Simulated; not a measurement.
**Collinear magnetic orders of LiVS2**

Does LiVS2 prefer parallel or opposed moments?

Calculated with an electronic-structure code; PBEsol with U = 3.2 eV on V d; plane-wave spin-polarised DFT, collinear, default PAW files, self-consistent single point.

## Step 1: Starting point

The structure is trigonal, space group R-3m (No. 166). Conventional cell: a = 3.505 Å, b = 3.505 Å, c = 17.945 Å, α = 90.00°, β = 90.00°, γ = 120.00°. Li has 6 S at 2.59 Å nearest. Nearest to V lie 6 S at 2.45 Å. Nearest to S lie 3 V at 2.45 Å and 3 Li at 2.59 Å. Farther neighbours and most contacts between anions are not listed.

## Step 2: Run 1 (ferro +)

The density is converged from the given moments; the state reached depends on that start.

All moments start parallel, the simplest order.

input.yaml

```yaml
crystal:
  lattice:
    - [1.7522880804, 1.0116839949, 5.9817660269]
    - [-1.7522880804, 1.0116839949, 5.9817660269]
    - [0.0, -2.0233679898, 5.9817660269]
  atoms:
    - { symbol: Li, position: [0.0, 0.0, 0.0] }
    - { symbol: V, position: [0.5, 0.5, 0.5], spin: 2.0 }
    - { symbol: S, position: [0.756713, 0.756713, 0.756713] }
    - { symbol: S, position: [0.243287, 0.243287, 0.243287] }
magnetization:
  spin_polarized: true
kpoints:
  mp_grid: { grid: [8, 8, 8] }
hamiltonian:
  xc: pbesol
  hubbard: { sites: [{ species: V, l: d, u_eff: 3.2 }] }
scf:
  occupations: { method: fermi_dirac, width: 0.1 }
checkpoint:
  write: ground.run
  compress: false
  write_wavefunctions: false
  write_every: 100000
```

Launch:

```console
> dft run input.yaml --threads 2 --pin off --max-ram 5120MiB --backend cpu --events-out ev --progress --plain --runs-dir out
```

Numbers of over 12 decimals in the logs are rounded to 6 here.

The program printed:

```text
basis.fft_grid_basis auto: the FFT boxes are laid along the combinations [[1, 0, -1], [0, 1, -1], [0, 0, 1]] of the cell's own vectors, 3.505, 3.505 and 6.315 Å long. The dense box has 24×24×45 points. Along the cell's own vectors, as sized, it would have 45×45×45, 3.52 times as many. Of the 12 symmetry operations that the crystal satisfies within crystal.symmetry.tolerance (time reversal apart; of a slab, those that [...]
Li: projections on atomic orbitals take those of the free atom 1s2 2s1, of charge +0.00 (hamiltonian.pseudopotentials.projection_atoms); the dataset's partial waves leave at most 8.9e-11 of an orbital's norm unspanned inside its sphere
V: projections on atomic orbitals take those of the free atom [Ne] 3s2 3p6 3d3 4s2, of charge +0.00 (hamiltonian.pseudopotentials.projection_atoms); the dataset's partial waves leave at most 5.8e-7 of an orbital's norm unspanned inside its sphere
S: projections on atomic orbitals take those of the free atom [Ne] 3s2 3p4, of charge +0.00 (hamiltonian.pseudopotentials.projection_atoms); the dataset's partial waves leave at most 1.6e-7 of an orbital's norm unspanned inside its sphere
Engine: dft, aarch64-unknown-linux-gnu
Pseudopotentials: kind: paw
Pseudopotential: Li, paw, valence charge 3, recommended cutoff 420 eV (normal), Li.paw
Pseudopotential: V, paw, valence charge 13, recommended cutoff 420 eV (normal), V.paw
Pseudopotential: S, paw, valence charge 6, recommended cutoff 420 eV (normal), S.paw
Functional definition: PBEsol
  exchange = pbesol_x
  correlation = pbesol_c
Crystal: 4 atoms, lattice volume = 63.625 Å³
Basis set: ecut = 420 eV, 1249 PW (Γ), FFT grids on a1−a3, a2−a3, a3
Bands: 19, of which v1, the nominal top of the filled ones, is band 14 counted from 1 (13 counted from 0)
Symmetry: 12 space group operations
Space group: R-3m (ITA 166), of the structure as read, at distance tolerance 4.0e-5 Å
Magnetic group: BNS 166.97 (UNI 1327), of the structure as read, at distance tolerance 4.0e-5 Å
k-points: 65 of 512
Non-local potential: Li, projectors of the file, l = 0: 3, l = 1: 2, l = 2: 1
Non-local potential: V, projectors of the file, l = 0: 3, l = 1: 2, l = 2: 3, l = 3: 1
Non-local potential: S, projectors of the file, l = 0: 2, l = 1: 2, l = 2: 2
PAW form: soft (Blöchl's): semilocal exchange-correlation on the pseudo side does not see the compensation charge
PAW frozen core: V, regenerated for the run's functional, and the local potential with it (the file was generated under x = pbe(κ = 0.804, μ = 0.219515), c = pbe(β = 0.066725))
PAW frozen core: S, regenerated for the run's functional, and the local potential with it (the file was generated under x = pbe(κ = 0.804, μ = 0.219515), c = pbe(β = 0.066725))
PAW one-centre angular grid: Li, 110 points (default); XC on 64 Gauss nodes
PAW one-centre angular grid: V, 590 points (default); XC on 64 Gauss nodes
PAW one-centre angular grid: S, 110 points (default); XC on 64 Gauss nodes
Initial density: superposition of atomic densities (chi_scale 0.1, normalization cell, long waves kept (reshape's long-wave potential 0.00 eV rms))
Starting moments: Σ|m| = 2 μB on 1 of 4 sites
Initial wavefunctions: pseudopotential atomic-orbital guess
Functional: x = pbesol(κ = 0.804, μ = 0.123457), c = pbesol(β = 0.046)
SCF iter   1: F=—  HF=-4859.481531 eV  |F-HF|=—  |Δ(HF+E_count)|=         —  Δρ=3.74e-2 (↑3.74e-2 ↓2.02e-2)  dr2=1.82e0  dr2_m=1.93e-1  M=2.009 μB ∫|m|=2.784 μB  β_m=1.00  ethr=3.10e-3  ⟨swp⟩=4.9  Hψ=10509  notcnv=0
preconditioner: auto → Kerker (q_TF=auto, 2.379 Å⁻¹)  [metal: Δε(μ)=0.004 eV  Ē_g=7.707 eV  σ=0.100 eV  W_gap=0.01  n_scr=16 (ndim 8)  ℏωp=19.8 eV  f_vac=0.000  D(μ)=3.49/eV (n_scr^D=28)]
spin=Collinear: Kerker preconditioning applied to the charge; magnetization (m = ρ↑ − ρ↓) channel mixes plain (no charge-response kernel on spin).
SCF iter   2: F=—  HF=-4859.640171 eV  |F-HF|=—  |Δ(HF+E_count)|=   1.59e-1  Δρ=1.06e-2 (↑1.06e-2 ↓1.06e-2)  dr2=2.50e-1  dr2_m=5.93e-3  M=2.000 μB ∫|m|=2.811 μB  β_m=1.00  ethr=3.10e-3  ⟨swp⟩=2.3  Hψ=4704  notcnv=0
SCF iter   3: F=—  HF=-4859.762005 eV  |F-HF|=—  |Δ(HF+E_count)|=   1.22e-1  Δρ=7.14e-3 (↑7.14e-3 ↓6.22e-3)  dr2=8.34e-2  dr2_m=1.80e-3  M=2.000 μB ∫|m|=2.787 μB  β_m=0.30  ethr=8.92e-4  ⟨swp⟩=2.0  Hψ=2972  notcnv=0
SCF iter   4: F=—  HF=-4859.824956 eV  |F-HF|=—  |Δ(HF+E_count)|=   6.30e-2  Δρ=3.32e-3 (↑3.32e-3 ↓1.84e-3)  dr2=6.71e-3  dr2_m=2.38e-3  M=2.000 μB ∫|m|=2.759 μB  β_m=0.30  ethr=2.98e-4  ⟨swp⟩=2.2  Hψ=4028  notcnv=0
SCF iter   5: F=—  HF=-4859.865249 eV  |F-HF|=—  |Δ(HF+E_count)|=   4.03e-2  Δρ=1.95e-3 (↑1.95e-3 ↓1.62e-3)  dr2=1.70e-3  dr2_m=1.33e-3  M=2.001 μB ∫|m|=2.779 μB  β_m=1.00  ethr=2.40e-5  ⟨swp⟩=1.3  Hψ=2848  notcnv=0
SCF iter   6: F=—  HF=-4859.892195 eV  |F-HF|=—  |Δ(HF+E_count)|=   2.69e-2  Δρ=1.95e-3 (↑1.95e-3 ↓5.16e-4)  dr2=1.65e-3  dr2_m=5.14e-4  M=2.001 μB ∫|m|=2.765 μB  β_m=0.30  ethr=6.05e-6  ⟨swp⟩=2.0  Hψ=4787  notcnv=0
SCF iter   7: F=—  HF=-4859.909979 eV  |F-HF|=—  |Δ(HF+E_count)|=   1.78e-2  Δρ=2.29e-3 (↑2.29e-3 ↓9.53e-4)  dr2=6.52e-3  dr2_m=6.75e-4  M=2.002 μB ∫|m|=2.789 μB  β_m=1.00  ethr=5.88e-6  ⟨swp⟩=2.0  Hψ=4313  notcnv=0
SCF iter   8: F=—  HF=-4859.921265 eV  |F-HF|=—  |Δ(HF+E_count)|=   1.13e-2  Δρ=1.41e-3 (↑1.41e-3 ↓6.30e-4)  dr2=5.58e-4  dr2_m=4.08e-4  M=2.002 μB ∫|m|=2.768 μB  β_m=0.30  ethr=5.88e-6  ⟨swp⟩=2.5  Hψ=4060  notcnv=0
SCF iter   9: F=—  HF=-4859.930918 eV  |F-HF|=—  |Δ(HF+E_count)|=   9.65e-3  Δρ=2.21e-3 (↑2.21e-3 ↓5.49e-4)  dr2=8.79e-4  dr2_m=1.07e-3  M=2.002 μB ∫|m|=2.751 μB  β_m=0.30  ethr=1.99e-6  ⟨swp⟩=2.4  Hψ=3590  notcnv=0
SCF iter  10: F=—  HF=-4859.940689 eV  |F-HF|=—  |Δ(HF+E_count)|=   9.77e-3  Δρ=3.95e-3 (↑3.95e-3 ↓3.70e-4)  dr2=3.69e-3  dr2_m=2.44e-3  M=2.002 μB ∫|m|=2.732 μB  β_m=0.30  ethr=1.99e-6  ⟨swp⟩=1.5  Hψ=2764  notcnv=0
[...]
spin-set hold released at iteration 18 (site moments' squared step at or under half its running peak, from the soft ceiling on): the magnetisation degrees of freedom join the quasi-Newton model from the next iteration; the mixer history was flushed
[...]
SCF iter  22: F=—  HF=-4860.218522 eV  |F-HF|=—  |Δ(HF+E_count)|=   1.39e-3  Δρ=4.15e-4 (↑4.15e-4 ↓1.37e-4)  dr2=1.66e-4  dr2_m=2.30e-5  M=2.000 μB ∫|m|=2.279 μB  β_m=0.90  ethr=1.99e-6  ⟨swp⟩=2.0  Hψ=4253  notcnv=0  defer=2
SCF iter  23: F=—  HF=-4860.218578 eV  |F-HF|=—  |Δ(HF+E_count)|=   5.62e-5  Δρ=4.32e-5 (↑4.32e-5 ↓3.34e-5)  dr2=2.77e-6  dr2_m=2.60e-7  M=2.000 μB ∫|m|=2.277 μB  β_m=0.95  ethr=5.94e-7  ⟨swp⟩=2.2  Hψ=3752  notcnv=0  defer=2
SCF iter  24: F=—  HF=-4860.218580 eV  |F-HF|=—  |Δ(HF+E_count)|=   1.72e-6  Δρ=1.99e-5 (↑1.99e-5 ↓1.63e-5)  dr2=9.21e-7  dr2_m=1.07e-8  M=2.000 μB ∫|m|=2.277 μB  β_m=0.98  ethr=9.91e-9  ⟨swp⟩=2.5  Hψ=4073  notcnv=0  defer=3
SCF iter  25: F=—  HF=-4860.218580 eV  |F-HF|=—  |Δ(HF+E_count)|=   6.30e-8  Δρ=7.23e-6 (↑7.23e-6 ↓4.00e-6)  dr2=1.39e-7  dr2_m=2.06e-9  M=2.000 μB ∫|m|=2.276 μB  β_m=0.99  ethr=3.29e-9  ⟨swp⟩=2.5  Hψ=3944  notcnv=0  defer=3
SCF iter  26: F=-4860.218580 eV  HF=-4860.218580 eV  |F-HF|=1.78e-8  |Δ(HF+E_count)|=   1.30e-8  Δρ=2.81e-6 (↑2.81e-6 ↓1.59e-6)  dr2=2.11e-8  dr2_m=3.57e-10  M=2.000 μB ∫|m|=2.276 μB  ethr=3.57e-10  ⟨swp⟩=2.0  Hψ=4296  notcnv=0
SCF 1 converged in 26 iterations: F = -4860.218580 eV  dr2 = 2.11e-8
  greatest PAW one-centre occupation: 1.000 electrons in one spin orbital (limit 2), on the V atom at site 1 (counted from 0), in its partial waves of l = 0
Symmetry: 4 space group operations
k-points: 150 of 512
Initial density: read from a saved state, or passed on in memory by an earlier SCF of this step, an earlier step, the calling program or the single point that the run made first
Starting moments: Σ|m| = 2 μB on 1 of 4 sites; this step starts from the density that it was given
Initial wavefunctions: those read from a saved state, or passed on in memory by an earlier step or the calling program
iter 1 solved again at ethr=6.50e-11 eV; its pass at ethr=3.57e-6 eV (dr2=1.82e-8 eV) is discarded
SCF iter   1: F=—  HF=-4860.218580 eV  |F-HF|=—  |Δ(HF+E_count)|=         —  Δρ=2.80e-6 (↑2.80e-6 ↓1.41e-6)  dr2=1.81e-8  dr2_m=3.99e-10  M=2.000 μB ∫|m|=2.276 μB  ethr=6.50e-11  ⟨swp⟩=1.0  Hψ=31352  notcnv=0
preconditioner: auto → none  [insulator: Δε(μ)=1.107 eV  Ē_g=8.278 eV  σ=0.100 eV  W_gap=0.99  n_scr=16 (ndim 8)  ℏωp=19.8 eV  f_vac=0.000  D(μ)=0.01/eV (n_scr^D=0)  ε∞_Penn≈6.7]
SCF iter   2: F=—  HF=-4860.218579 eV  |F-HF|=—  |Δ(HF+E_count)|=   5.53e-7  Δρ=2.23e-5 (↑2.23e-5 ↓1.38e-5)  dr2=3.93e-7  dr2_m=4.85e-8  M=2.000 μB ∫|m|=2.276 μB  ethr=3.57e-6  ⟨swp⟩=1.0  Hψ=23187  notcnv=0
SCF iter   3: F=—  HF=-4860.218580 eV  |F-HF|=—  |Δ(HF+E_count)|=   5.25e-7  Δρ=3.06e-6 (↑3.06e-6 ↓2.55e-6)  dr2=4.40e-8  dr2_m=1.02e-9  M=2.000 μB ∫|m|=2.276 μB  ethr=3.57e-10  ⟨swp⟩=1.2  Hψ=12657  notcnv=0
SCF iter   4: F=-4860.218580 eV  HF=-4860.218580 eV  |F-HF|=4.00e-10  |Δ(HF+E_count)|=   2.59e-8  Δρ=5.58e-7 (↑5.58e-7 ↓2.65e-7)  dr2=4.93e-10  dr2_m=1.70e-11  M=2.000 μB ∫|m|=2.276 μB  ethr=1.83e-10  ⟨swp⟩=1.0  Hψ=12600  notcnv=0
an SCF along what the orbitals of the run's state read of its open shells (or to have them read: on a GPU, or by another smearing), with 8 of the crystal's symmetry operations given up (150 k-points in place of 65), reached no lower state that the run goes on to. This is no proof of a minimum
SCF converged after 26 iterations
Magnetization: 2.0001 μB (15.0000 up, 13.0000 down)
Absolute magnetization: 2.2766 μB (∫|ρ↑−ρ↓|, with the PAW one-centre terms)
Spin contamination: 0.0403 ħ² per cell (⟨S²⟩ above its minimum at these occupations)
Per-site moments (μB) at R_I (Å): [(-0.00576414, 1.068142), (1.801834, 1.009115), (-0.049531, 1.009115), (-0.049531, 1.009115)]
Free energy (F): -4860.218580 eV
Harris-Foulkes:  -4860.218580 eV  (|F-HF|=1.78e-8)
Internal energy: -4860.217789 eV  (E = F + TS)
E sigma→0 (E₀):  -4860.218185 eV
Entropy (-TS):   -0.000791 eV (-0.198 meV/atom)
Fermi energy:    8.167025 eV
--- Per-component energies (eV) ---
  E_band       = -315.836585
  E_kinetic    = 571.395426
  E_local      = -1972.134426  (includes V_loc(G=0)·N_el)
  E_nonlocal   = -18.565702
  E_hartree    = 839.355288
  E_xc         = -332.961938
  E_vxc        = -354.131944  (∫ρ·V_xc dr)
  E_hubbard    = 1.904363  (on-site DFT+U / exact-exchange correction)
  E_vhub       = -1.866005  (the Hubbard potential's part of the band-sum identity)
  E_paw        = -2275.055970  (= ΣΔE_a)
  E_vpaw       = -219.251390  (= ΣTr[D̂ρ^β])
  E_aug_tail   = 0.000273  (compensation charges beyond the density's cutoff)
  E_ewald      = -1674.428681
  E_core_change = 0.273578  (= ΣΔE_core)
  E_smearing   = -0.000791  (= −TS)
  E_closure    = 0.000000  (closes the sum)
  Σ components = -4860.218580   (vs F -4860.218580, Δ=0.00e0)
Occupation matrices written to <dir>
```

The job ended after 45 s (2 threads of Arm Neoverse V2, shared host; peak memory 1.1 GiB).

Site moment by atom:

```
atom  site moment (μB)
 Li1             -0.01
  V2              1.80
  S3             -0.05
  S4             -0.05
```

The run ends ferromagnetic, with moments up to 1.80 μB.

## Step 3: Run 2 (antiferro q=(0,0,1/2) +−)

Wavevectors q are in fractions of the reciprocal vectors of the first cell as typed.

Opposed moments come next; the k mesh has the same density, so that energies compare.

The shells start from the occupation matrices of the lowest run so far, in the hope that the orders share one orbital state.

This order needs a doubled cell of 8 atoms.

input.yaml

```yaml
crystal:
  lattice:
    - [1.7522880804, 1.0116839949, 5.9817660269]
    - [-1.7522880804, 1.0116839949, 5.9817660269]
    - [0.0, -4.0467359796, 11.9635320538]
  atoms:
    - { symbol: Li, position: [0.0, 0.0, 0.0] }
    - { symbol: Li, position: [0.0, 0.0, 0.5] }
    - { symbol: V, position: [0.5, 0.5, 0.25], spin: 2.0 }
    - { symbol: V, position: [0.5, 0.5, 0.75], spin: -2.0 }
    - { symbol: S, position: [0.756713, 0.756713, 0.3783565] }
    - { symbol: S, position: [0.756713, 0.756713, 0.8783565] }
    - { symbol: S, position: [0.243287, 0.243287, 0.1216435] }
    - { symbol: S, position: [0.243287, 0.243287, 0.6216435] }
magnetization:
  spin_polarized: true
kpoints:
  mp_grid: { grid: [8, 8, 4] }
hamiltonian:
  xc: pbesol
  hubbard:
    occupation_matrices:
      a1_more:
        matrix:
          - [0.1296, 0.0, 0.0, 0.0, 0.0]
          - [0.0, 0.63, 0.0, 0.0, 0.2987]
          - [0.0, 0.0, 0.63, 0.2987, 0.0]
          - [0.0, 0.0, 0.2987, 0.7227, 0.0]
          - [0.0, 0.2987, 0.0, 0.0, 0.7227]
      a1_less:
        matrix:
          - [0.0747, 0.0, 0.0, 0.0, 0.0]
          - [0.0, 0.1942, 0.0, 0.0, -0.0902]
          - [0.0, 0.0, 0.1942, -0.0902, 0.0]
          - [0.0, 0.0, -0.0902, 0.1244, 0.0]
          - [0.0, -0.0902, 0.0, 0.0, 0.1244]
    sites:
      - { site: 2, l: d, u_eff: 3.2, starting_ns: [{ spin: up, occupation_matrix: a1_more }, { spin: down, occupation_matrix: a1_less }] }
      - { site: 3, l: d, u_eff: 3.2, starting_ns: [{ spin: up, occupation_matrix: a1_less }, { spin: down, occupation_matrix: a1_more }] }
scf:
  occupations: { method: fermi_dirac, width: 0.1 }
  lower_state_search: "off"
checkpoint:
  write: ground.run
  compress: false
  write_wavefunctions: false
  write_every: 100000
```

The program printed:

```text
[...]
Crystal: 8 atoms, lattice volume = 127.251 Å³
Basis set: ecut = 420 eV, 2505 PW (Γ)
Bands: 38, of which v1, the nominal top of the filled ones, is band 28 counted from 1 (27 counted from 0)
Symmetry: 4 space group operations
[...]
k-points: 78 of 256
[...]
Starting moments: Σ|m| = 4 μB on 2 of 8 sites
Starting magnetic order: antiferromagnet; a translation exchanges its spin sublattices: spin-degenerate at every k-point
[...]
SCF iter   1: F=—  HF=-9720.075871 eV  |F-HF|=—  |Δ(HF+E_count)|=         —  Δρ=3.32e-2 (↑3.32e-2 ↓3.32e-2)  dr2=2.35e0  dr2_m=5.36e-1  M=0.000 μB ∫|m|=4.561 μB  β_m=1.00  ethr=3.10e-3  ⟨swp⟩=7.1  Hψ=11866  notcnv=0
[...]
spin=Collinear: Resta preconditioning applied to the charge; magnetization (m = ρ↑ − ρ↓) channel mixes plain (no charge-response kernel on spin).
SCF iter   2: F=—  HF=-9720.297321 eV  |F-HF|=—  |Δ(HF+E_count)|=   2.21e-1  Δρ=1.56e-2 (↑1.56e-2 ↓1.56e-2)  dr2=5.00e-1  dr2_m=2.19e-2  M=0.000 μB ∫|m|=4.546 μB  β_m=1.00  ethr=3.10e-3  ⟨swp⟩=2.8  Hψ=5758  notcnv=0  defer=3
[...]
SCF iter  12: F=—  HF=-9720.436119 eV  |F-HF|=—  |Δ(HF+E_count)|=   5.80e-4  Δρ=5.26e-4 (↑5.26e-4 ↓5.26e-4)  dr2=2.73e-4  dr2_m=1.87e-4  M=0.000 μB ∫|m|=4.461 μB  β_m=0.30  ethr=4.12e-8  ⟨swp⟩=2.0  Hψ=4771  notcnv=0  defer=3
[...]
spin-set hold released at iteration 12 (site moments contracting): the magnetisation degrees of freedom join the quasi-Newton model from the next iteration; the mixer history was flushed
SCF iter  13: F=—  HF=-9720.436461 eV  |F-HF|=—  |Δ(HF+E_count)|=   3.42e-4  Δρ=4.49e-4 (↑4.49e-4 ↓4.49e-4)  dr2=1.48e-4  dr2_m=1.39e-4  M=0.000 μB ∫|m|=4.458 μB  β_m=0.55  ethr=4.12e-8  ⟨swp⟩=2.0  Hψ=5129  notcnv=0  defer=3
[...]
SCF iter  24: F=-9720.441435 eV  HF=-9720.441435 eV  |F-HF|=8.45e-9  |Δ(HF+E_count)|=   2.37e-6  Δρ=2.82e-6 (↑2.82e-6 ↓2.82e-6)  dr2=1.31e-8  dr2_m=4.22e-9  M=0.000 μB ∫|m|=4.446 μB  ethr=1.79e-10  ⟨swp⟩=1.0  Hψ=8424  notcnv=0
SCF 1 converged in 24 iterations: F = -9720.441435 eV  dr2 = 1.31e-8
[...]
SCF converged after 24 iterations
Magnetization: 0.0000 μB (28.0000 up, 28.0000 down)
Absolute magnetization: 4.4439 μB (∫|ρ↑−ρ↓|, with the PAW one-centre terms)
[...]
Per-site moments (μB) at R_I (Å): [(1.0124568020017163e-16, 1.068142), (-9.857179456144632e-17, 1.068142), (1.749326, 1.009115), (-1.749326, 1.009115), (-0.017496, 1.009115), (0.017496, 1.009115), (-0.017496, 1.009115), (0.017496, 1.009115)]
Free energy (F): -9720.441435 eV
[...]
Internal energy: -9720.439920 eV  (E = F + TS)
E sigma→0 (E₀):  -9720.440678 eV
Entropy (-TS):   -0.001515 eV (-0.189 meV/atom)
Fermi energy:    8.136800 eV
[...]
--- Specified on-site occupations, and those of the state reported ---
  electrons in the specified blocks: 7.0938 specified, 7.0925 found
  site 3 (l=d) ↓: largest change of an orbital's occupation 0.1396; electrons 2.8350 specified, 2.8043 found; spectral distance 0.0174
  site 2 (l=d) ↑: largest change of an orbital's occupation 0.1396; electrons 2.8350 specified, 2.8043 found; spectral distance 0.0174
[...]
Occupation matrices written to <dir>
```

Run time: 22 s. Hardware: 2 threads; peak memory 0.94 GiB; 44 s of CPU time.

Site moment by atom:

```
atom  site moment (μB)
 Li1              0.00
 Li2              0.00
  V3              1.75
  V4             -1.75
  S5             -0.02
  S6              0.02
  S7             -0.02
  S8              0.02
```

The run ends antiferromagnetic, with moments up to 1.75 μB, 0.534 meV an atom below the first run in free energy.

## Step 4: Run 3 (antiferro q=(0,1/2,1/2) +−)

A self-consistent run from these starting moments shows which magnetic state they lead to.

The shells start from the occupation matrices of the lowest run so far, in the hope that the orders share one orbital state.

This order needs a doubled cell of 8 atoms.

This run holds the same structure in another cell (b 6.315 → 12.629 Å, c 12.629 → 12.133 Å, α 32.2 → 16.1°, β 32.2 → 28.3°).

input.yaml

```yaml
crystal:
  lattice:
    - [1.7522880804, 1.0116839949, 5.9817660269]
    - [-3.5045761608, 2.0233679898, 11.9635320538]
    - [-1.7522880804, -1.0116839949, 11.9635320538]
  atoms:
    - { symbol: Li, position: [0.0, 0.0, 0.0] }
    - { symbol: Li, position: [0.0, 0.5, 0.0] }
    - { symbol: V, position: [0.5, 0.0, 0.5], spin: 2.0 }
    - { symbol: V, position: [0.5, 0.5, 0.5], spin: -2.0 }
    - { symbol: S, position: [0.756713, 0.0, 0.756713] }
    - { symbol: S, position: [0.756713, 0.5, 0.756713] }
    - { symbol: S, position: [0.243287, 0.0, 0.243287] }
    - { symbol: S, position: [0.243287, 0.5, 0.243287] }
magnetization:
  spin_polarized: true
kpoints:
  mp_grid: { grid: [8, 4, 8] }
hamiltonian:
  xc: pbesol
  hubbard:
    occupation_matrices:
      a1_more:
        matrix:
          - [0.1425, 0.0, 0.0724, 0.1109, 0.0]
          - [0.0, 0.6434, 0.0, 0.0, 0.3053]
          - [0.0724, 0.0, 0.6166, 0.2944, 0.0]
          - [0.1109, 0.0, 0.2944, 0.699, 0.0]
          - [0.0, 0.3053, 0.0, 0.0, 0.7028]
      a1_less:
        matrix:
          - [0.0815, 0.0, 0.0057, -0.0071, 0.0]
          - [0.0, 0.2141, 0.0, 0.0, -0.0962]
          - [0.0057, 0.0, 0.1977, -0.0902, 0.0]
          - [-0.0071, 0.0, -0.0902, 0.1256, 0.0]
          - [0.0, -0.0962, 0.0, 0.0, 0.1231]
    sites:
      - { site: 2, l: d, u_eff: 3.2, starting_ns: [{ spin: up, occupation_matrix: a1_more }, { spin: down, occupation_matrix: a1_less }] }
      - { site: 3, l: d, u_eff: 3.2, starting_ns: [{ spin: up, occupation_matrix: a1_less }, { spin: down, occupation_matrix: a1_more }] }
scf:
  occupations: { method: fermi_dirac, width: 0.1 }
  lower_state_search: "off"
checkpoint:
  write: ground.run
  compress: false
  write_wavefunctions: false
  write_every: 100000
```

The program printed:

```text
Warning: crystal.symmetry: narrowed to the stabiliser of the occupation matrices — unitary ops 4 → 2, anti-unitary 4 → 2; lowered by the specified shells (site 2, l: d), (site 3, l: d); largest admitted image defect 2.2e-16, smallest excluded 1.7e-1 — at a splitting's scale: the group the occupation matrices' own texture admits
[...]
Crystal: 8 atoms, lattice volume = 127.251 Å³
[...]
Free energy (F): -9720.440771 eV
[...]
Internal energy: -9720.439251 eV  (E = F + TS)
E sigma→0 (E₀):  -9720.440011 eV
Entropy (-TS):   -0.001521 eV (-0.190 meV/atom)
Fermi energy:    8.130118 eV
[...]
--- Specified on-site occupations, and those of the state reported ---
  electrons in the specified blocks: 7.0926 specified, 7.0924 found
[...]
Occupation matrices written to <dir>
[key lines of the parts left out:]
SCF converged after 24 iterations
Magnetization: 0.0000 μB (28.0000 up, 28.0000 down)
```

Run time: 36 s. Hardware: 2 threads; peak memory 1.4 GiB.

Site moment by atom:

```
atom  site moment (μB)
 Li1             -0.01
 Li2              0.01
  V3              1.75
  V4             -1.75
  S5              0.02
  S6             -0.02
  S7              0.02
  S8             -0.02
```

The run ends antiferromagnetic, with moments up to 1.75 μB, 0.451 meV an atom below the first run in free energy.

(Part 1 of 2 ends here.)

[Logs and program files are shortened in this print: banners, set-up blocks, solver, clock and traceback lines can be left out without a mark of their own.]

[Logs are printed without paths, hosts, clocks, repeated set-up lines and the standing remarks that a program may print on its own settings, such as how far it seeks lower states.]

[Hosts, paths, dates, database ids (printed as entryN), source tags and the programs' standing remarks are cut or masked in the printed files.]

[Where a cell is said to come from a database of computed structures, the database is the Materials Project.]
